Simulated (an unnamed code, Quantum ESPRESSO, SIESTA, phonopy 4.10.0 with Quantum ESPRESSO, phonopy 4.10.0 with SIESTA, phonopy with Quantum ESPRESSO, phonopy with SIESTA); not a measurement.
**CsCaH3 (Pm-3m): modes at Γ in several programs**

Wanted: relaxed cell and Γ modes of CsCaH3 (Pm-3m), from more than one program.

Method: DFT LDA, scalar-relativistic, plane waves, JTH PAW pseudopotentials (first level), in Quantum ESPRESSO 7.5.

This is a report of a sequence of runs, with most program output left out.

**1. Starting point**

The structure is cubic, space group Pm-3m (No. 221). The conventional cell has a = 4.621 Å, b = 4.621 Å, c = 4.621 Å, α = 90.00°, β = 90.00°, γ = 90.00°. Cs has 12 H at 3.27 Å nearest. Ca has 6 H at 2.31 Å nearest. Nearest to H lie 2 Ca at 2.31 Å and 8 H at 3.27 Å and 4 Cs at 3.27 Å. Farther neighbours are not listed.

**2. A probe with smearing**

A cheap run with smearing and empty bands tells whether the crystal has a gap, which sets the smearing width and the k meshes later on.

This step: DFT LDA, scalar-relativistic, plane waves, PAW; PAW set soft_1 (unnamed code).

Contents of input.yaml:

```yaml
crystal:
  lattice:
    - [4.621186, 0.0, 0.0]
    - [0.0, 4.621186, 0.0]
    - [0.0, 0.0, 4.621186]
  atoms:
    - { symbol: Cs, position: [0.0, 0.0, 0.0] }
    - { symbol: Ca, position: [0.5, 0.5, 0.5] }
    - { symbol: H, position: [0.5, 0.0, 0.5] }
    - { symbol: H, position: [0.0, 0.5, 0.5] }
    - { symbol: H, position: [0.5, 0.5, 0.0] }
kpoints:
  mp_grid: { grid: [4, 4, 4] }
hamiltonian:
  xc: lda
  pseudopotentials: { kind: paw, paw: { folder: soft_1 }, xc_functional: pbe }
scf:
  occupations: { method: gaussian, width: 0.1 }
output:
  forces: true
  stress: true
  eigenvalues: true
```

Launch:

```sh
dft run input.yaml --threads 4 --pin off --max-ram 9216MiB --backend cpu --events-out ev --progress --plain --runs-dir out
```

The job ended after 0.53 s (4 threads of Arm Neoverse V1, shared host; peak memory 0.32 GiB; 1.5 s of CPU time).

Numbers from this step:

```yaml
pressure: -2.365 GPa
gap_on_the_k_mesh: 2.809 eV
volume_per_atom: 19.74 Å³
```

A gap of 2.8 eV opens on this mesh, so the crystal is taken as an insulator; the start stands at -2.4 GPa.

**3. Relaxing the cell, Quantum ESPRESSO LDA**

A level has its own equilibrium cell, which is sought here; levels that aren't relaxed below take the first one's cell. Plane waves with JTH PAW potentials: the basis doesn't move with the atoms and converges with the cutoff.

This step: DFT LDA, scalar-relativistic, plane waves, JTH PAW pseudopotentials (Quantum ESPRESSO 7.5).

Contents of relax.py:

```python
import os
import numpy as np
from ase.io import read, write
from ase.calculators.espresso import Espresso, EspressoProfile
from ase.constraints import FixSymmetry
from ase.optimize import BFGS
from ase.filters import FrechetCellFilter

def calculator(label):
    return Espresso(profile=EspressoProfile(command='mpirun -n 4 pw.x -nk 4', pseudo_dir=os.path.abspath('pseudo')), directory=label,
                    pseudopotentials={'Cs': 'Cs.upf', 'Ca': 'Ca.upf', 'H': 'H.upf'}, kpts=(4, 4, 4),
                    input_data=dict(ecutwfc=54.0, ecutrho=270.0, occupations='smearing', smearing='gaussian', degauss=0.002, conv_thr=1e-10,
                                    mixing_beta=0.7, electron_maxstep=200, tprnfor=True, tstress=True, disk_io='none'))

atoms = read('POSCAR')
atoms.set_constraint(FixSymmetry(atoms, symprec=1e-3))
atoms.calc = calculator('relax')
opt = BFGS(FrechetCellFilter(atoms), trajectory='relax.traj')
if not opt.run(fmax=0.002, steps=80):
    raise RuntimeError('relaxation not converged')
print('cell', atoms.cell.cellpar().round(4), 'volume per atom', round(atoms.get_volume() / len(atoms), 4))
```

Contents of POSCAR:

```
Cs Ca H 
 1.0000000000000000
     4.6211859999999998    0.0000000000000000    0.0000000000000000
     0.0000000000000000    4.6211859999999998    0.0000000000000000
     0.0000000000000000    0.0000000000000000    4.6211859999999998
 Cs  Ca  H  
   1   1   3
Direct
  0.0000000000000000  0.0000000000000000  0.0000000000000000
  0.5000000000000000  0.5000000000000000  0.5000000000000000
  0.5000000000000000  0.0000000000000000  0.5000000000000000
  0.0000000000000000  0.5000000000000000  0.5000000000000000
  0.5000000000000000  0.5000000000000000  0.0000000000000000
```

Launch:

```sh
python relax.py
```

Relaxation path:

```tsv
step	energy less that of the first step (eV)	volume (Å³)
1	0.0000	98.69
2	-0.0035	98.44
3	-0.0693	88.49
4	-0.0703	89.23
5	-0.0703	89.16
```

```tsv
conventional cell, symmetrised	before	after	change
a (Å)	4.621	4.467	-3.3 %
b (Å)	4.621	4.467	-3.3 %
c (Å)	4.621	4.467	-3.3 %
volume (Å³/atom)	19.74	17.83	-9.6 %
```

The relaxed structure:

```cif
data_structure
_symmetry_space_group_name_H-M 'P 1'
_symmetry_Int_Tables_number 1
_cell_length_a 4.4675
_cell_length_b 4.4675
_cell_length_c 4.4675
_cell_angle_alpha 90.000
_cell_angle_beta 90.000
_cell_angle_gamma 90.000
_cell_volume 89.16
loop_
_atom_site_label
_atom_site_type_symbol
_atom_site_fract_x
_atom_site_fract_y
_atom_site_fract_z
_atom_site_occupancy
Cs1 Cs 0.00000 0.00000 0.00000 1
Ca2 Ca 0.50000 0.50000 0.50000 1
H3 H 0.50000 0.00000 0.50000 1
H4 H 0.00000 0.50000 0.50000 1
H5 H 0.50000 0.50000 0.00000 1
```

Numbers from this step:

```
volume per atom : 17.83 Å³
```

The cutoff is raised for this step, since the stress converges more slowly than the forces and a low one would shrink the cell.

**4. Forces on displaced atoms, Quantum ESPRESSO LDA (own cell)**

At the zone centre all cells move alike, so single atoms of the unit cell are moved, by 0.02 Å along the few directions that symmetry leaves unlike.

Contents of forces.py:

```python
import os
import numpy as np
from ase.io import read, write
from ase.calculators.espresso import Espresso, EspressoProfile
from glob import glob

def calculator(label):
    return Espresso(profile=EspressoProfile(command='mpirun -n 4 pw.x -nk 4', pseudo_dir=os.path.abspath('pseudo')), directory=label,
                    pseudopotentials={'Cs': 'Cs.upf', 'Ca': 'Ca.upf', 'H': 'H.upf'}, kpts=(4, 4, 4),
                    input_data=dict(ecutwfc=40.0, ecutrho=200.0, occupations='smearing', smearing='gaussian', degauss=0.002, conv_thr=1e-10,
                                    mixing_beta=0.7, electron_maxstep=200, tprnfor=True, tstress=False, disk_io='none'))

forces = []
for name in sorted(glob('POSCAR-*')):
    atoms = read(name, format='vasp')
    atoms.calc = calculator(name.replace('POSCAR', 'disp'))
    forces.append(atoms.get_forces())
    print(name, 'energy', round(atoms.get_potential_energy(), 6), 'eV  largest force', round(float(abs(forces[-1]).max()), 5), 'eV/A', flush=True)
np.save('forces.npy', np.array(forces))
```

Contents of POSCAR:

```
Cs Ca H 
 1.0000000000000000
     4.4674916000000016    0.0000000000000000    0.0000000000000000
     0.0000000000000000    4.4674916000000016    0.0000000000000000
     0.0000000000000000    0.0000000000000000    4.4674916000000016
 Cs  Ca  H  
   1   1   3
Direct
  0.0000000000000000  0.0000000000000000  0.0000000000000000
  0.4999999999999999  0.4999999999999999  0.4999999999999999
  0.4999999999999999  0.0000000000000000  0.4999999999999999
  0.0000000000000000  0.4999999999999999  0.4999999999999999
  0.4999999999999999  0.4999999999999999  0.0000000000000000
```

Contents of displace.py:

```python
import phonopy
from phonopy.interface.calculator import read_crystal_structure, write_supercells_with_displacements

cell, info = read_crystal_structure('POSCAR', interface_mode='vasp')
ph = phonopy.Phonopy(cell, supercell_matrix=[1, 1, 1], primitive_matrix='P')
ph.generate_displacements(distance=0.02)
write_supercells_with_displacements('vasp', ph.supercell, ph.supercells_with_displacements)
ph.save('phonopy_disp.yaml')
print(len(ph.supercells_with_displacements), 'displaced supercells of', len(ph.supercell), 'atoms')
```

Launch:

```sh
python displace.py
python forces.py
```

The largest force components lie between 0.038 and 0.11 eV/Å. The forces are taken at 40 Ry, well under the cutoff of the relaxation, so they carry a larger basis error.

**5. From forces to phonons, Quantum ESPRESSO LDA (own cell)**

Forces over shifts give the constants, symmetry fills in the rest, and the drift of the forces is removed so that the acoustic modes vanish at Γ.

Contents of phonons.py:

```python
import numpy as np
import phonopy

ph = phonopy.load('phonopy_disp.yaml', produce_fc=False, is_nac=False)
f = np.load('forces.npy')
ph.forces = f - f.mean(axis=1, keepdims=True)
ph.produce_force_constants()
ph.symmetrize_force_constants()
ph.run_qpoints([[0, 0, 0]])
print('THz', np.round(ph.qpoints.frequencies[0], 3))
ph.set_irreps([0, 0, 0], degeneracy_tolerance=0.05)
ph.show_irreps()
```

Launch:

```sh
python phonons.py
```

Worked out from the results:

```
highest optical zone-centre mode (no LO-TO term) : 1110 cm⁻¹
lowest optical zone-centre mode                  : 118.1 cm⁻¹
```

No LO-TO term; unit eigenvectors of the mass-weighted matrix. The modes at Γ (shares of kinetic energy by element, %):

```tsv
mode	frequency (cm⁻¹)	symmetry	Cs %	Ca %	H %
1	0.0	T1u	76	23	2
2	0.0	T1u	76	23	2
3	0.0	T1u	76	23	2
4	118.1	T1u	24	73	2
5	118.1	T1u	24	73	2
6	118.1	T1u	24	73	2
7	436.9	T2u	0	0	100
8	436.9	T2u	0	0	100
9	436.9	T2u	0	0	100
10	465.3	T1u	0	2	98
11	465.3	T1u	0	2	98
12	465.3	T1u	0	2	98
13	1110.5	T1u	0	2	98
14	1110.5	T1u	0	2	98
15	1110.5	T1u	0	2	98
```

Displacements in mode 6 (118.1 cm⁻¹), the largest set to 1:
```
Cs1  0.00 -0.14 -0.32
Ca2  0.00  0.44  1.00
H3   0.00  0.39  0.51
H4   0.00  0.23  0.51
H5   0.00  0.23  0.87
```

Displacements in mode 7 (436.9 cm⁻¹), the largest set to 1:
```
Cs1  0.00  0.00  0.00
Ca2  0.00  0.00  0.00
H3  -1.00  0.00 -0.32
H4   0.00  0.51  0.32
H5   1.00 -0.51  0.00
```

The lowest optical mode at Γ lies at 118 cm⁻¹.

**6. Relaxing the cell, SIESTA LDA DZP**

A level has its own equilibrium cell, which is sought here; levels that aren't relaxed below take the first one's cell. Strictly confined atomic orbitals (DZP) keep the basis small; forces then carry an error of the basis and a ripple from the real-space grid.

This step: DFT LDA, numerical atomic orbitals (DZP), PseudoDojo norm-conserving pseudopotentials converted to PSML (SIESTA 5.4.2).

Contents of relax.py:

```python
import os
import numpy as np
from ase.io import read, write
from ase.units import Rydberg
from ase.calculators.siesta import Siesta
from ase.calculators.siesta.parameters import Species
from ase.constraints import FixSymmetry
from ase.optimize import BFGS
from ase.filters import FrechetCellFilter

def calculator(label):
    return Siesta(label='siesta', directory=label, command='mpirun -n 4 siesta < PREFIX.fdf > PREFIX.out', xc='PW92', basis_set='DZP',
                  energy_shift=0.02 * Rydberg, mesh_cutoff=800 * Rydberg, spin='non-polarized', pseudo_path=os.path.abspath('pseudo'), symlink_pseudos=True,
                  species=[Species(symbol=e, basis_set='DZP', pseudopotential=e + '.psml') for e in ['Cs', 'Ca', 'H']],
                  fdf_arguments={'kgrid.MonkhorstPack': ['4 0 0 0.0', '0 4 0 0.0', '0 0 4 0.0'], 'SCF.DM.Tolerance': 1e-6, 'MaxSCFIterations': 200, 'SCF.MustConverge': True,
                                 'ElectronicTemperature': '0.01 eV', 'SCF.Mixer.Weight': 0.2, 'SCF.Mixer.History': 8, 'Diag.ParallelOverK': True,
                                 'Grid.CellSampling': ['0.5 0.5 0.0', '0.5 0.0 0.5', '0.0 0.5 0.5']})

atoms = read('POSCAR')
atoms.set_constraint(FixSymmetry(atoms, symprec=1e-3))
atoms.calc = calculator('relax')
opt = BFGS(FrechetCellFilter(atoms), trajectory='relax.traj')
if not opt.run(fmax=0.002, steps=80):
    raise RuntimeError('relaxation not converged')
print('cell', atoms.cell.cellpar().round(4), 'volume per atom', round(atoms.get_volume() / len(atoms), 4))
```

POSCAR is that of step 4.

Launch:

```sh
python relax.py
```

The steps of the relaxation:

```tsv
step	energy less that of the first step (eV)	volume (Å³)
1	0.0000	89.16
2	-0.0008	89.27
3	-0.0121	92.36
4	-0.0121	92.42
```

```tsv
conventional cell, symmetrised	before	after	change
a (Å)	4.467	4.521	+1.2 %
b (Å)	4.467	4.521	+1.2 %
c (Å)	4.467	4.521	+1.2 %
volume (Å³/atom)	17.83	18.48	+3.6 %
```

Final coordinates:

```xyz
5
Lattice="4.5211 0.0000 0.0000 0.0000 4.5211 0.0000 0.0000 0.0000 4.5211" Properties=species:S:1:pos:R:3 pbc="T T T"
Cs    0.0000    0.0000    0.0000
Ca    2.2606    2.2606    2.2606
H     2.2606    0.0000    2.2606
H     0.0000    2.2606    2.2606
H     2.2606    2.2606    0.0000
```

Worked out from the results:

| Property | Result |
| --- | --- |
| volume per atom | 18.48 Å³ |

Its volume is 3.6 % above that of the first level.

**7. Displaced cells, SIESTA LDA DZP (own cell)**

Contents of forces.py:

```python
import os
import numpy as np
from ase.io import read, write
from ase.units import Rydberg
from ase.calculators.siesta import Siesta
from ase.calculators.siesta.parameters import Species
from glob import glob

def calculator(label):
    return Siesta(label='siesta', directory=label, command='mpirun -n 4 siesta < PREFIX.fdf > PREFIX.out', xc='PW92', basis_set='DZP',
                  energy_shift=0.02 * Rydberg, mesh_cutoff=800 * Rydberg, spin='non-polarized', pseudo_path=os.path.abspath('pseudo'), symlink_pseudos=True,
                  species=[Species(symbol=e, basis_set='DZP', pseudopotential=e + '.psml') for e in ['Cs', 'Ca', 'H']],
                  fdf_arguments={'kgrid.MonkhorstPack': ['4 0 0 0.0', '0 4 0 0.0', '0 0 4 0.0'], 'SCF.DM.Tolerance': 1e-6, 'MaxSCFIterations': 200, 'SCF.MustConverge': True,
                                 'ElectronicTemperature': '0.01 eV', 'SCF.Mixer.Weight': 0.2, 'SCF.Mixer.History': 8, 'Diag.ParallelOverK': True,
                                 'Grid.CellSampling': ['0.5 0.5 0.0', '0.5 0.0 0.5', '0.0 0.5 0.5']})

forces = []
for name in sorted(glob('POSCAR-*')):
    atoms = read(name, format='vasp')
    atoms.calc = calculator(name.replace('POSCAR', 'disp'))
    forces.append(atoms.get_forces())
    print(name, 'energy', round(atoms.get_potential_energy(), 6), 'eV  largest force', round(float(abs(forces[-1]).max()), 5), 'eV/A', flush=True)
np.save('forces.npy', np.array(forces))
```

Contents of POSCAR:

```
Cs Ca H 
 1.0000000000000000
     4.5211405999999972    0.0000000000000000    0.0000000000000000
     0.0000000000000000    4.5211405999999972    0.0000000000000000
     0.0000000000000000    0.0000000000000000    4.5211405999999972
 Cs  Ca  H  
   1   1   3
Direct
  0.0000000000000000  0.0000000000000000  0.0000000000000000
  0.5000000000000000  0.5000000000000000  0.5000000000000000
  0.5000000000000000  0.0000000000000000  0.5000000000000000
  0.0000000000000000  0.5000000000000000  0.5000000000000000
  0.5000000000000000  0.5000000000000000  0.0000000000000000
```

displace.py is that of step 4.

Launch:

```sh
python displace.py
python forces.py
```

Numbers from this step:

| Item | Value |
| --- | --- |
| net force left over, by displaced cell | 4.00e-5, 2.80e-4, 0 eV/Å |

The largest force components lie between 0.043 and 0.16 eV/Å.

**8. From forces to phonons, SIESTA LDA DZP (own cell)**

phonons.py is that of step 5.

Launch:

```sh
python phonons.py
```

Numbers from this step:

```
highest optical zone-centre mode (no LO-TO term) : 1338 cm⁻¹
lowest optical zone-centre mode                  : 133.8 cm⁻¹
```

No LO-TO term; unit eigenvectors of the mass-weighted matrix. The modes at Γ (shares of kinetic energy by element, %):

```tsv
mode	frequency (cm⁻¹)	symmetry	Cs %	Ca %	H %
1	0.0	T1u	76	23	2
2	0.0	T1u	76	23	2
3	0.0	T1u	76	23	2
4	133.8	T1u	24	71	4
5	133.8	T1u	24	71	4
6	133.8	T1u	24	71	4
7	463.5	T2u	0	0	100
8	463.5	T2u	0	0	100
9	463.5	T2u	0	0	100
10	470.9	T1u	0	4	96
11	470.9	T1u	0	4	96
12	470.9	T1u	0	4	96
13	1338.0	T1u	0	2	98
14	1338.0	T1u	0	2	98
15	1338.0	T1u	0	2	98
```

The highest optical mode goes from 1110 cm⁻¹ in the first level to 1338 cm⁻¹, in a cell 3.6 % larger, far more than the cell should explain.

**9. Side by side: Quantum ESPRESSO LDA JTH PAW 40 (own cell) and SIESTA LDA DZP (own cell)**

Both runs label their modes, so like is set beside like.

Numbers from this step:

- root-mean-square difference: 114.8 cm⁻¹
- largest difference: 227.5 cm⁻¹

Optical modes, paired by symmetry label. Frequencies side by side, by row:

```tsv
q (reciprocal lattice)	mode	Quantum ESPRESSO LDA JTH PAW 40 (own cell) (cm⁻¹)	SIESTA LDA DZP (own cell) (cm⁻¹)
0 0 0	4	118.1	133.8
0 0 0	5	118.1	133.8
0 0 0	6	118.1	133.8
0 0 0	7	436.9	463.5
0 0 0	8	436.9	463.5
0 0 0	9	436.9	463.5
0 0 0	10	465.3	470.9
0 0 0	11	465.3	470.9
0 0 0	12	465.3	470.9
0 0 0	13	1110	1338
0 0 0	14	1110	1338
0 0 0	15	1110	1338
```

The largest difference on the solved modes is 227.5 cm⁻¹, 20 % of the first level's highest frequency, on a mode that goes from 1110 to 1338 cm⁻¹. With one functional a miss of this size is no scatter between programs: it points to the atomic-orbital basis or the pseudopotentials of the second run.

**10. All levels side by side**

Results are set side by side.

Optical modes at the zone centre, no LO-TO term. Levels:

```tsv
level	volume (Å³/atom)	highest (cm⁻¹)	median (cm⁻¹)	lowest optical (cm⁻¹)	imaginary modes
Quantum ESPRESSO LDA JTH PAW 40 (own cell)	17.83	1110	451.1	118.1	0
SIESTA LDA DZP (own cell)	18.48	1338	467.2	133.8	0
```

The highest mode spans 1110.5 to 1338.0 cm⁻¹ over the rows.

**11. Summary of results**

| Property | Result |
| --- | --- |
| space group after relaxation | Pm-3m |
| highest and lowest optical mode, Quantum ESPRESSO LDA JTH PAW 40 (own cell) | 1110 and 118 cm⁻¹ |
| highest and lowest optical mode, SIESTA LDA DZP (own cell) | 1338 and 134 cm⁻¹ |
| highest optical zone-centre mode (no LO-TO term) (first level) | 1110 cm⁻¹ |

In words: With Quantum ESPRESSO LDA the optical modes of CsCaH3 at the zone centre run from 118 to 1110 cm⁻¹, so it is stable at Γ. Without the LO-TO term the highest polar mode is the transverse one. Each in its own relaxed cell, SIESTA LDA DZP misses Quantum ESPRESSO LDA JTH PAW 40 by 10 % of its highest frequency (root mean square). No row of the table has an imaginary mode at the zone centre; other wavevectors were not solved. No LO-TO term was added to the displaced-cell results, so polar modes near Γ lack their splitting. These are harmonic frequencies at zero temperature: anharmonic shifts and linewidths and thermal expansion are left out. Spin-orbit coupling is left out, which can matter for the heavy elements here. The unnamed code's run uses PAW files made for PBE under another functional. The structure comes from a database and need not be the phase that is stable at ambient conditions.

[Host names and launcher messages were left out of these logs when they were recorded.]

[Logs are printed without paths, hosts, clocks, repeated set-up lines and the standing remarks that a program may print on its own settings, such as how far it seeks lower states.]

[Hosts, paths, dates, database ids (printed as entryN), source tags and the programs' standing remarks are cut or masked in the printed files.]
